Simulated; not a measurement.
# Charge state −1 of H_i (antibonding, by N) in Ca3Al2N4 (C2/c), part 2 of 2

How does the lattice of Ca3Al2N4 (C2/c) respond to H_i (antibonding, by N) at charge −1, and which states lie at the filling edge? The model is a cell of 72 host atoms with 1 H put in.

Plane-wave PAW DFT, PBEsol; relaxation and single points of a defect supercell at fixed charge in a uniform background.

So far. Step 3 (Single point): Under PBEsol at the first k-point of a 2×2×2 shifted mesh, the highest filled state is spread over 11 of 73 atoms, and the lowest empty one, 2.49 eV above it, is spread over 45 of 73 atoms.

## (4) A twin run

The same structure is run with another model, to see what that does to the forces and levels; the change is named below.

qm1.try0/input.yaml

```yaml
crystal:
  lattice:
    - [-0.19577325, 8.20690592, 5.47275331]
    - [10.30594619, 0.0, 5.48629118]
    - [10.50171944, 8.20690592, 0.01353787]
  atoms:
    - { symbol: Ca, position: [0.21019342, 0.23372142, 0.15043626] }
    - { symbol: Ca, position: [0.21819484, 0.24290299, 0.64147731] }
    - { symbol: Ca, position: [0.7130895, 0.73842657, 0.1478898] }
    - { symbol: Ca, position: [0.71442703, 0.73659841, 0.64493069] }
    - { symbol: Ca, position: [0.28003046, 0.25826719, 0.35541904] }
    - { symbol: Ca, position: [0.28323894, 0.26240472, 0.85259422] }
    - { symbol: Ca, position: [0.77073566, 0.75190246, 0.35658211] }
    - { symbol: Ca, position: [0.78064051, 0.76229788, 0.85401632] }
    - { symbol: Ca, position: [0.32110203, 0.92511666, 0.07444928] }
    - { symbol: Ca, position: [0.32135507, 0.92273505, 0.57527087] }
    - { symbol: Ca, position: [0.82206158, 0.42646019, 0.07448382] }
    - { symbol: Ca, position: [0.82207858, 0.42367358, 0.57578961] }
    - { symbol: Ca, position: [0.17241617, 0.57418138, 0.42431572] }
    - { symbol: Ca, position: [0.17438011, 0.57191233, 0.92739486] }
    - { symbol: Ca, position: [0.67341738, 0.07267283, 0.42652364] }
    - { symbol: Ca, position: [0.67092692, 0.07459937, 0.92582319] }
    - { symbol: Ca, position: [0.09967428, 0.84734832, 0.03672289] }
    - { symbol: Ca, position: [0.10090249, 0.84898557, 0.53387121] }
    - { symbol: Ca, position: [0.60189733, 0.35148672, 0.03388341] }
    - { symbol: Ca, position: [0.60303169, 0.36729915, 0.52335731] }
    - { symbol: Ca, position: [0.39503809, 0.6474988, 0.46476928] }
    - { symbol: Ca, position: [0.39725834, 0.65112163, 0.96341949] }
    - { symbol: Ca, position: [0.89133172, 0.14965327, 0.46771198] }
    - { symbol: Ca, position: [0.88881128, 0.14324391, 0.97085827] }
    - { symbol: Al, position: [0.45266259, 0.63039413, 0.16370535] }
    - { symbol: Al, position: [0.45247019, 0.62920185, 0.66581556] }
    - { symbol: Al, position: [0.95292378, 0.13246006, 0.16269456] }
    - { symbol: Al, position: [0.95393709, 0.13182446, 0.66369438] }
    - { symbol: Al, position: [0.03819591, 0.8650941, 0.33758199] }
    - { symbol: Al, position: [0.04158477, 0.86579348, 0.83769324] }
    - { symbol: Al, position: [0.53897993, 0.36377857, 0.33837768] }
    - { symbol: Al, position: [0.53860085, 0.36427623, 0.84261295] }
    - { symbol: Al, position: [0.41022447, 0.99921447, 0.20571511] }
    - { symbol: Al, position: [0.40968653, 0.99775964, 0.70585899] }
    - { symbol: Al, position: [0.91275265, 0.49818548, 0.20542922] }
    - { symbol: Al, position: [0.91018791, 0.4964126, 0.70706879] }
    - { symbol: Al, position: [0.08926084, 0.50015902, 0.29204735] }
    - { symbol: Al, position: [0.08448255, 0.50061906, 0.79479142] }
    - { symbol: Al, position: [0.58526296, 0.00403224, 0.29240446] }
    - { symbol: Al, position: [0.58432565, 0.00452078, 0.79185325] }
    - { symbol: "N", position: [0.44000263, 0.50657042, 0.36695698] }
    - { symbol: "N", position: [0.45971481, 0.52063808, 0.86088793] }
    - { symbol: "N", position: [0.95663774, 0.01772288, 0.36032773] }
    - { symbol: "N", position: [0.95815303, 0.01809875, 0.85954501] }
    - { symbol: "N", position: [0.25386667, 0.66695324, 0.16824333] }
    - { symbol: "N", position: [0.25079459, 0.66528006, 0.67307408] }
    - { symbol: "N", position: [0.75084443, 0.16858498, 0.17240087] }
    - { symbol: "N", position: [0.75204726, 0.16729568, 0.67042974] }
    - { symbol: "N", position: [0.10804831, 0.40450715, 0.21289796] }
    - { symbol: "N", position: [0.10641047, 0.40987927, 0.71129187] }
    - { symbol: "N", position: [0.612901, 0.93107387, 0.19398025] }
    - { symbol: "N", position: [0.60748144, 0.91105316, 0.70975514] }
    - { symbol: "N", position: [0.07682709, 0.34030944, 0.49605083] }
    - { symbol: "N", position: [0.07628585, 0.34133043, 0.99681215] }
    - { symbol: "N", position: [0.57565818, 0.83966494, 0.49542969] }
    - { symbol: "N", position: [0.57543786, 0.84145513, 0.99590277] }
    - { symbol: "N", position: [0.38451082, 0.08751821, 0.29282113] }
    - { symbol: "N", position: [0.38756689, 0.08963438, 0.78845916] }
    - { symbol: "N", position: [0.90285648, 0.59076522, 0.28234144] }
    - { symbol: "N", position: [0.88836436, 0.58945079, 0.78891059] }
    - { symbol: "N", position: [0.41513397, 0.15677811, 0.00679785] }
    - { symbol: "N", position: [0.41915834, 0.15359947, 0.50388065] }
    - { symbol: "N", position: [0.92003347, 0.65649821, 0.00382096] }
    - { symbol: "N", position: [0.91676914, 0.65586733, 0.50541094] }
    - { symbol: "N", position: [0.03549213, 0.98014967, 0.14063854] }
    - { symbol: "N", position: [0.03575849, 0.97900715, 0.64161987] }
    - { symbol: "N", position: [0.53956311, 0.48065436, 0.13796041] }
    - { symbol: "N", position: [0.52915512, 0.46941613, 0.65625745] }
    - { symbol: "N", position: [0.24225506, 0.83346795, 0.32844453] }
    - { symbol: "N", position: [0.24364394, 0.83139198, 0.82947403] }
    - { symbol: "N", position: [0.74217609, 0.33495078, 0.32869298] }
    - { symbol: "N", position: [0.74258049, 0.33251122, 0.83033012] }
    - { symbol: H, position: [0.62490049, 0.62158986, 0.3781977] }
  host:
    repeats: [1, 1, 1]
    atoms:
      - { symbol: Ca, position: [0.21604011, 0.2379503, 0.1465317] }
      - { symbol: Ca, position: [0.21604011, 0.2379503, 0.6465317] }
      # ... 70 more atoms of the perfect host
total_charge: -1
basis:
  ecutwfc: 420
  xc_grid: 2
hamiltonian:
  xc: revpbe
  pseudopotentials: { kind: paw, paw: { folder: soft_1 } }
kpoints:
  mp_grid: { grid: [1, 1, 1], shift: [0.25, 0.25, 0.25] }
scf:
  occupations: { method: fixed }
  max_iter: 100
output:
  forces: true
  eigenvalues: true
  charged_corrections:
    epsilon: [[5.63, 0.0, 0.04], [0.0, 5.68, 0.0], [0.04, 0.0, 5.48]]
    static_epsilon: [[16.38, 0.0, -0.46], [0.0, 16.13, 0.0], [-0.46, 0.0, 22.65]]
    defect_position: [0.416075, 0.600323, 0.369555]
```

The run is started by

```console
dft run input.yaml --threads 4 --pin off --max-ram 7536MiB --backend cpu --events-out ev --progress --plain --runs-dir out
```

Elapsed: 17 s, on 4 threads of Arm Neoverse V2, shared host; peak memory 1.7 GiB.

The change under test: hamiltonian.xc = "revpbe" (was "pbesol"). Keys that steer the run, such as step limits, occupations and the start, can differ too, as the input shows.

With another functional, other potentials or another cell content the total energies don't compare. The largest force component is 0.070 eV/Å, against 0.014 at the end of the first run.

From the caveats of place-levels on the PBEsol run of this state at a 2×2×2 shifted mesh, each cut to its opening words:

- charge −1: it parts from the run at its places by a charge that spreads by about 1.7 Å along one vector (1.4 Å or more is wide), by its potential at epsilon [[5.63, 0, [...]
- charge −1: its displacements don't fall off away from the defect: farther atoms stand 0.023 Å off the host's places

## (5) Outcome

| Item | Value |
| --- | --- |
| charge | −1 |
| total moment | none, the run has no spin polarisation |
| energy gained in the first finished relaxation of this state as set up | 4.75 eV, from the start as set up |
| largest displacement from the places given at the start | 2.20 Å |
| neighbours of H73 | Ca 2.03, Ca 2.03, Ca 2.12, Ca 2.12, N 2.44, N 2.44 Å |
| highest filled state at the first k-point | spread over 11 of 73 atoms |
| lowest empty state at the first k-point | 2.49 eV above it, spread over 45 of 73 atoms |

**Reading.** At charge −1 the cell relaxes by 4.75 eV from its start (a figure that depends in part on that start) in its first finished relaxation; after the last one (PBEsol) atoms stand up to 2.20 Å from the places given at the start; at the first k-point the highest filled state is spread over 11 of 73 atoms and the lowest empty one lies 2.49 eV above it. place-levels (PBEsol) holds charge −1 at 0 μB, and puts (0/−1) at 0.71 eV (no change of the lowest state) above the valence top, with a gap of 2.49 eV. The energy fell by 4.753 eV from the randomly displaced start; against the sites as typed, H73 ends farthest off, by 2.20 Å, once the mean shift is taken out. H73 ends 2.20 Å from where it was put, so the defect's name tells the start alone. Against a neutral run at the same places, place-levels reads the difference in charge as wide (1.69 Å where it is widest against the cell, wide from 1.43 Å); the carrier so read can be that of either run. Keep in mind: PBEsol makes the gap too small and tends to spread out bound carriers.

[Logs are printed without paths, hosts, clocks, repeated set-up lines and the standing remarks that a program may print on its own settings, such as how far it seeks lower states.]

[Hosts, paths, dates, database ids (printed as entryN), source tags and the programs' standing remarks are cut or masked in the printed files.]

[A defect's name tells the site on which it was built; relaxed atoms can leave that site.]

[For some hosts the program warned that the k-mesh of the response run may be too coarse for force constants and the static dielectric constant; such warnings are not shown here.]
